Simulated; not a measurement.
# SnPbS2 (model structure) sheet: optical absorption

Wanted: the polarisability per area and the absorbance of a SnPbS2 (model structure) sheet. The cell was made here by substitution or stacking, whether or not such a phase is known. The cell given below was relaxed beforehand with the program.

Calculated with an electronic-structure code; DFT, PBE, plane-wave PAW, default files, scalar-relativistic, independent-particle optical response without local fields.

## Step 1: Set-up

The cell holds 4 atoms: 1 Pb, 1 Sn and 2 S. Its edges and angles: a = 4.282 Å, b = 4.171 Å, c = 29.726 Å, α = 90.0°, β = 90.0°, γ = 90.0°. The Sn of the upper face replaced by Pb in a single layer of SnS. Vacuum lies along c.

As a file:

```cif
data_structure
_symmetry_space_group_name_H-M 'P 1'
_symmetry_Int_Tables_number 1
_cell_length_a 4.2815
_cell_length_b 4.1710
_cell_length_c 29.7264
_cell_angle_alpha 90.000
_cell_angle_beta 90.000
_cell_angle_gamma 90.000
_cell_volume 530.85
loop_
_atom_site_label
_atom_site_type_symbol
_atom_site_fract_x
_atom_site_fract_y
_atom_site_fract_z
_atom_site_occupancy
Pb1 Pb 0.03497 0.00000 0.36645 1
Sn2 Sn 0.50977 0.50000 0.27132 1
S3 S 0.08509 0.00000 0.27691 1
S4 S 0.56836 0.50000 0.35863 1
```

## Step 2: Spectrum

The spectrum is a sum over vertical transitions between filled and empty bands at the fixed density, so many empty bands are needed.

Input file input.yaml:

```yaml
crystal:
  lattice:
    - [4.2815169519, 0.0, 0.0]
    - [0.0, 4.1709550374, 0.0]
    - [0.0, 0.0, 29.726413722]
  atoms:
    - { symbol: Pb, position: [0.0349715254, 0.0, 0.3664538512] }
    - { symbol: Sn, position: [0.5097715866, 0.5, 0.2713164415] }
    - { symbol: S, position: [0.0850927567, 0.0, 0.2769058243] }
    - { symbol: S, position: [0.5683641312, 0.5, 0.3586318693] }
  periodic: [true, true, false]
kpoints:
  mp_grid: { grid: [6, 7, 1] }
scf:
  occupations: { method: fixed }
hamiltonian:
  xc: pbe
  pseudopotentials: { kind: paw }
output:
  optics:
    e_range: [0, 15]
    de: 0.05
    sigma: 0.15
    nscf_kmesh: { grid: [11, 11, 1] }
    bands: { spectra_wanted_up_to: 15 }
```

Launch:

```console
$ dft run input.yaml --threads 4 --pin off --max-ram 8192MiB --backend cpu --events-out ev --progress --plain --runs-dir out
```

Numbers of over 12 decimals in the logs are rounded to 6 here.

The log of the run:

```text
Engine: dft, x86_64-unknown-linux-gnu
Pseudopotentials: kind: paw
Pseudopotential: Pb, paw, valence charge 14, recommended cutoff 420 eV (normal), Pb.paw
Pseudopotential: Sn, paw, valence charge 14, recommended cutoff 420 eV (normal), Sn.paw
Pseudopotential: S, paw, valence charge 6, recommended cutoff 420 eV (normal), S.paw
Functional definition: PBE
  parameter kappa = 0.804
  parameter beta = 0.066725
  exchange = pbe_x(kappa = kappa, mu = beta*pi^2/3)
  correlation = pbe_c(beta = beta)
Crystal: 4 atoms, lattice volume = 530.855 Å³
Basis set: ecut = 420 eV, 10285 PW (Γ)
Bands: 24, of which v1, the nominal top of the filled ones, is band 20 counted from 1 (19 counted from 0)
Symmetry: 2 space group operations
Space group: Pm (ITA 6), of the structure as read, at distance tolerance 8.1e-5 Å
k-points: 16 of 42 (time reversal used)
Non-local potential: Pb, projectors of the file, l = 0: 2, l = 1: 2, l = 2: 2, l = 3: 2
Non-local potential: Sn, projectors of the file, l = 0: 2, l = 1: 2, l = 2: 2, l = 3: 2
Non-local potential: S, projectors of the file, l = 0: 2, l = 1: 2, l = 2: 2
PAW form: soft (Blöchl's): semilocal exchange-correlation on the pseudo side does not see the compensation charge
PAW one-centre angular grid: Pb, 590 points (default); XC on 64 Gauss nodes
PAW one-centre angular grid: Sn, 590 points (default); XC on 64 Gauss nodes
PAW one-centre angular grid: S, 110 points (default); XC on 64 Gauss nodes
Initial density: superposition of atomic densities (neutral atoms: chi_scale 0, normalization atom), corrected by the library's trained network
Initial wavefunctions: pseudopotential atomic-orbital guess
Functional: x = pbe(κ = 0.804, μ = 0.219515), c = pbe(β = 0.066725)
SCF iter   1: F=—  HF=-19736.535358 eV  |F-HF|=—  |Δ(HF+E_count)|=         —  Δρ=9.97e-4  dr2=3.70e-2  ethr=1.77e-3  ⟨swp⟩=7.8  Hψ=2131  notcnv=0  defer=31
preconditioner: auto → Resta (q_TF=auto, 1.773 Å⁻¹)  ε∞=1.5  [insulator: Δε(μ)=1.442 eV  Ē_g=11.905 eV  n_scr=52 (ndim 8)  ℏωp=8.8 eV  f_vac=0.760  ε∞_Penn≈1.5  vacuum switching on, ρ_ref=1.0e-2 e/Å³]
SCF iter   2: F=—  HF=-19736.541899 eV  |F-HF|=—  |Δ(HF+E_count)|=   6.54e-3  Δρ=1.28e-3  dr2=9.89e-2  ethr=9.26e-5  ⟨swp⟩=5.8  Hψ=1059  notcnv=0  defer=32
SCF iter   3: F=—  HF=-19736.530601 eV  |F-HF|=—  |Δ(HF+E_count)|=   1.13e-2  Δρ=3.00e-4  dr2=2.39e-3  ethr=9.26e-5  ⟨swp⟩=4.6  Hψ=593  notcnv=0  defer=32
SCF iter   4: F=—  HF=-19736.530628 eV  |F-HF|=—  |Δ(HF+E_count)|=   2.69e-5  Δρ=1.33e-4  dr2=1.50e-4  ethr=5.96e-6  ⟨swp⟩=4.1  Hψ=882  notcnv=0  defer=32
SCF iter   5: F=—  HF=-19736.530633 eV  |F-HF|=—  |Δ(HF+E_count)|=   5.22e-6  Δρ=4.39e-5  dr2=9.02e-6  ethr=3.76e-7  ⟨swp⟩=3.8  Hψ=1000  notcnv=0  defer=31
SCF iter   6: F=—  HF=-19736.530642 eV  |F-HF|=—  |Δ(HF+E_count)|=   8.79e-6  Δρ=1.42e-5  dr2=2.11e-6  ethr=2.26e-8  ⟨swp⟩=2.4  Hψ=718  notcnv=0  defer=31
SCF iter   7: F=—  HF=-19736.530621 eV  |F-HF|=—  |Δ(HF+E_count)|=   2.05e-5  Δρ=5.47e-6  dr2=3.80e-7  ethr=5.28e-9  ⟨swp⟩=3.8  Hψ=839  notcnv=0  defer=31
SCF iter   8: F=—  HF=-19736.530621 eV  |F-HF|=—  |Δ(HF+E_count)|=   2.74e-8  Δρ=1.41e-6  dr2=1.17e-8  ethr=9.51e-10  ⟨swp⟩=3.6  Hψ=826  notcnv=0  defer=31
SCF iter   9: F=—  HF=-19736.530621 eV  |F-HF|=—  |Δ(HF+E_count)|=   1.38e-8  Δρ=5.14e-7  dr2=1.57e-9  ethr=2.92e-11  ⟨swp⟩=3.2  Hψ=777  notcnv=0  defer=31
SCF iter  10: F=—  HF=-19736.530621 eV  |F-HF|=—  |Δ(HF+E_count)|=   1.91e-9  Δρ=1.44e-7  dr2=1.07e-10  ethr=3.92e-12  ⟨swp⟩=2.6  Hψ=727  notcnv=0  defer=31
SCF iter  11: F=—  HF=-19736.530621 eV  |F-HF|=—  |Δ(HF+E_count)|=  1.46e-10  Δρ=3.35e-8  dr2=1.25e-11  ethr=1.00e-12  ⟨swp⟩=2.8  Hψ=726  notcnv=0  defer=31
SCF iter  12: F=—  HF=-19736.530621 eV  |F-HF|=—  |Δ(HF+E_count)|=  1.09e-11  Δρ=2.07e-8  dr2=2.04e-11  ethr=1.00e-12  ⟨swp⟩=13.4  Hψ=1760  notcnv=0
SCF iter  13: F=-19736.530621 eV  HF=-19736.530621 eV  |F-HF|=1.46e-11  |Δ(HF+E_count)|=  2.55e-11  Δρ=8.25e-9  dr2=9.07e-13  ethr=1.00e-12  ⟨swp⟩=1.2  Hψ=850  notcnv=0
SCF 1 converged in 13 iterations: F = -19736.530621 eV  dr2 = 9.07e-13
  greatest PAW one-centre occupation: 0.992 electrons in one spin orbital (limit 2), on the Sn atom at site 1 (counted from 0), in its partial waves of l = 2
NSCF: frozen V_eff on 36 k-points
NSCF: frozen V_eff on 1 k-points
[...]
output.optics: what the bands over the 121 summed would add to eps1, eps2 and the energy-loss function is held between a lower and an upper bound (6 Lanczos steps). eps1, eps2 and their loss function (loss_summed_bands) are given on every row as the summed bands alone make them. Along an axis, on a row where the two bounds hold the loss function to about 1 % of the greater of itself and 0.5 % of |1/eps|, its cell (loss_completed) is given, with the completed eps1 and eps2 that it is formed of (a cell that is left empty reads nan in the table and null in the record). The two bounds hold it so along every axis on all 301 rows up to 15.000 eV. [rest of the remark cut]
SCF converged after 13 iterations
Free energy (F): -19736.530621 eV
Harris-Foulkes:  -19736.530621 eV  (|F-HF|=1.46e-11)
Internal energy: -19736.530621 eV  (E = F + TS)
E sigma→0 (E₀):  -19736.530621 eV
Fermi energy:    -4.482430 eV
--- Per-component energies (eV) ---
  E_band       = -650.402481
  E_kinetic    = 684.135657
  E_local      = -49159.852642  (includes V_loc(G=0)·N_el)
  E_nonlocal   = 374.273888
  E_hartree    = 24272.736448
  E_xc         = -797.425393
  E_vxc        = -402.448292  (∫ρ·V_xc dr)
  E_paw        = -15737.754845  (= ΣΔE_a)
  E_vpaw       = -691.984050  (= ΣTr[D̂ρ^β])
  E_aug_tail   = 0.000052  (compensation charges beyond the density's cutoff)
  E_ewald      = 20627.356214
  E_smearing   = -0.000000  (= −TS)
  E_closure    = -0.000000  (closes the sum)
  Σ components = -19736.530621   (vs F -19736.530621, Δ=0.00e0)
--- Band table (eV; the first three rows and the last of 16) ---
  k-point 0: bands = [... 16 lower, -7.2843, -6.1203, -6.0867, -4.8042, -2.7172, -0.7250 (-0.7271°), -0.6629, -0.0182]
  k-point 1: bands = [... 16 lower, -7.0559, -6.0336, -5.7586, -4.8711, -2.5930, -0.8986 (-0.8986°), -0.6327, -0.4629]
  k-point 2: bands = [... 16 lower, -6.5981, -5.8581, -5.3320, -4.8654, -2.2751, -2.1931, -1.2963, -1.0354]
  k-point 15: bands = [... 16 lower, -7.4332, -7.2825, -6.1239, -5.9226, -0.8409, -0.7213, 0.1525, 0.2282]
  ° read free of the cell's end (the report's vacuum.weakly_bound_levels)
```

The job ended after 3.6 min (4 threads of Intel Xeon Platinum 8488C (Sapphire Rapids), shared host; peak memory 3 GiB; 11 min of CPU time).

The column dr2 measures how far the density is from self-consistency, as an energy; F and HF (Harris–Foulkes) agree once it is small.

This step gave:

* static polarisability along x: 6.445 Å
* onset (0.5 % absorbance, or the direct gap if higher): 1.595 eV
* strongest absorbance peak: 3.185 eV
* peak absorbance: 22.50 %
* least direct gap on the mesh: 1.595 eV
* bands summed: 121
* spectra valid up to: 21.67 eV
* program's estimate of the k-sum error in Im epsilon: 0.04 %
* electrons in the f-sum: 25.38

The absorbance of the free sheet has structure finer than the step of the table below, so its rows give means over 0.5 eV, whole bins alone (the curve runs from 0 to 15 eV). Peaks (eV: height): E ∥ x 3.20: 22.5, 6.95: 8.61, 8.50: 9.01; E ∥ y 2.35: 15.7, 3.15: 21.1, 6.65: 9.23, 8.65: 8.49.

Absorbance of the free sheet against photon energy; means over each step:

| photon energy (eV) | E ∥ x (%) | E ∥ y (%) |
| --- | --- | --- |
| 0.5 | 0 | 0 |
| 1.0 | 0.00229 | 1.9e-4 |
| 1.5 | 1.98 | 1.28 |
| 2.0 | 5.67 | 6.64 |
| 2.5 | 12.6 | 13.9 |
| 3.0 | 19.0 | 18.7 |
| 3.5 | 18.6 | 18.4 |
| 4.0 | 12.1 | 12.6 |
| 4.5 | 10.7 | 10.6 |
| 5.0 | 8.17 | 8.17 |
| 5.5 | 6.69 | 7.09 |
| 6.0 | 5.43 | 6.06 |
| 6.5 | 7.40 | 8.47 |
| 7.0 | 7.55 | 7.79 |
| 7.5 | 6.24 | 5.98 |
| 8.0 | 6.61 | 6.35 |
| 8.5 | 8.69 | 7.93 |
| 9.0 | 7.46 | 7.22 |
| 9.5 | 6.52 | 6.85 |
| 10.0 | 6.09 | 5.54 |
| 10.5 | 5.34 | 4.67 |
| 11.0 | 5.50 | 5.10 |
| 11.5 | 4.78 | 4.22 |
| 12.0 | 4.30 | 4.23 |
| 12.5 | 3.41 | 3.54 |
| 13.0 | 2.53 | 2.51 |
| 13.5 | 2.63 | 2.43 |
| 14.0 | 2.22 | 2.15 |
| 14.5 | 1.94 | 1.93 |

The Im polarisability per area has structure finer than the step of the table below, so its rows give means over 0.5 eV, whole bins alone (the curve runs from 0 to 15 eV). Peaks (eV: height): E ∥ x 2.35: 10.7, 3.15: 14.7; E ∥ y 2.35: 12.6, 3.15: 13.5.

Im polarisability per area against photon energy; means over each step:

| photon energy (eV) | E ∥ x (Å) | E ∥ y (Å) |
| --- | --- | --- |
| 0.5 | 0 | 0 |
| 1.0 | 0.00293 | 2.4e-4 |
| 1.5 | 2.00 | 1.26 |
| 2.0 | 4.71 | 5.56 |
| 2.5 | 9.19 | 10.4 |
| 3.0 | 12.5 | 12.2 |
| 3.5 | 10.5 | 10.3 |
| 4.0 | 5.48 | 5.72 |
| 4.5 | 4.21 | 4.17 |
| 5.0 | 2.81 | 2.81 |
| 5.5 | 2.06 | 2.19 |
| 6.0 | 1.51 | 1.69 |
| 6.5 | 1.93 | 2.24 |
| 7.0 | 1.85 | 1.91 |
| 7.5 | 1.40 | 1.33 |
| 8.0 | 1.39 | 1.33 |
| 8.5 | 1.76 | 1.59 |
| 9.0 | 1.41 | 1.37 |
| 9.5 | 1.16 | 1.22 |
| 10.0 | 1.02 | 0.926 |
| 10.5 | 0.844 | 0.734 |
| 11.0 | 0.833 | 0.769 |
| 11.5 | 0.687 | 0.603 |
| 12.0 | 0.589 | 0.578 |
| 12.5 | 0.445 | 0.463 |
| 13.0 | 0.314 | 0.312 |
| 13.5 | 0.315 | 0.291 |
| 14.0 | 0.255 | 0.246 |
| 14.5 | 0.215 | 0.213 |

The Re polarisability per area by photon energy:

| photon energy (eV) | E ∥ x (Å) | E ∥ y (Å) |
| --- | --- | --- |
| 0.0 | 6.45 | 6.56 |
| 0.5 | 6.66 | 6.77 |
| 1.0 | 7.52 | 7.58 |
| 1.5 | 10.6 | 10.6 |
| 2.0 | 9.71 | 11.7 |
| 2.5 | 5.95 | 4.98 |
| 3.0 | 6.08 | 4.67 |
| 3.5 | -3.01 | -2.35 |
| 4.0 | -3.36 | -3.38 |
| 4.5 | -2.88 | -3.08 |
| 5.0 | -2.34 | -2.25 |
| 5.5 | -2.00 | -1.99 |
| 6.0 | -1.17 | -1.12 |
| 6.5 | -0.687 | -0.778 |
| 7.0 | -1.33 | -1.40 |
| 7.5 | -0.569 | -0.832 |
| 8.0 | -0.547 | -0.806 |
| 8.5 | -0.846 | -0.743 |
| 9.0 | -1.11 | -1.24 |
| 9.5 | -0.946 | -0.895 |
| 10.0 | -1.13 | -1.20 |
| 10.5 | -0.860 | -0.909 |
| 11.0 | -0.931 | -0.902 |
| 11.5 | -0.955 | -0.928 |
| 12.0 | -0.896 | -0.831 |
| 12.5 | -0.888 | -0.869 |
| 13.0 | -0.763 | -0.787 |
| 13.5 | -0.705 | -0.688 |
| 14.0 | -0.612 | -0.600 |
| 14.5 | -0.569 | -0.543 |
| 15.0 | -0.503 | -0.501 |

## Step 3: Outcome

```
static polarisability along x                         : 6.45 Å
onset (0.5 % absorbance, or the direct gap if higher) : 1.60 eV
strongest absorbance peak                             : 3.18 eV
peak absorbance                                       : 22.5 %
```

In words: At this level (PBE, independent particles) the SnPbS2 sheet has a static in-plane polarisability of 6.45 Å and absorbs 11.0 % of green light at normal incidence (E ∥ x). Lines 0.15 eV wide carry a tail of absorption under the direct gap, past the threshold already at 1.39 eV. In the base run the highest peak of the absorbance is 22.5 % of normally incident light, at 3.18 eV (E ∥ x, up to 15 eV). Excitons and phonon-assisted transitions are missing, and so are local fields; PBE gaps are as a rule too small, which pulls the onset down and the polarisability up, while the missing spin-orbit coupling works the other way with such heavy atoms. In the base run ε includes the program's bounded estimate of what the bands above those summed add. Spin-orbit coupling is left out although heavy atoms are present. In the base run the cell is 29.7 Å high, and the in-plane polarisability is (ε − 1) times that height over 4π; a run in another cell uses its own height. Besides steps told in other documents, this task had 2 steps that ran out of time; those not told in a step above aren't shown.

[Logs are printed without paths, hosts, clocks, repeated set-up lines and the standing remarks that a program may print on its own settings, such as how far it seeks lower states.]

[Hosts, paths, dates, database ids (printed as entryN), source tags and the programs' standing remarks are cut or masked in the printed files.]
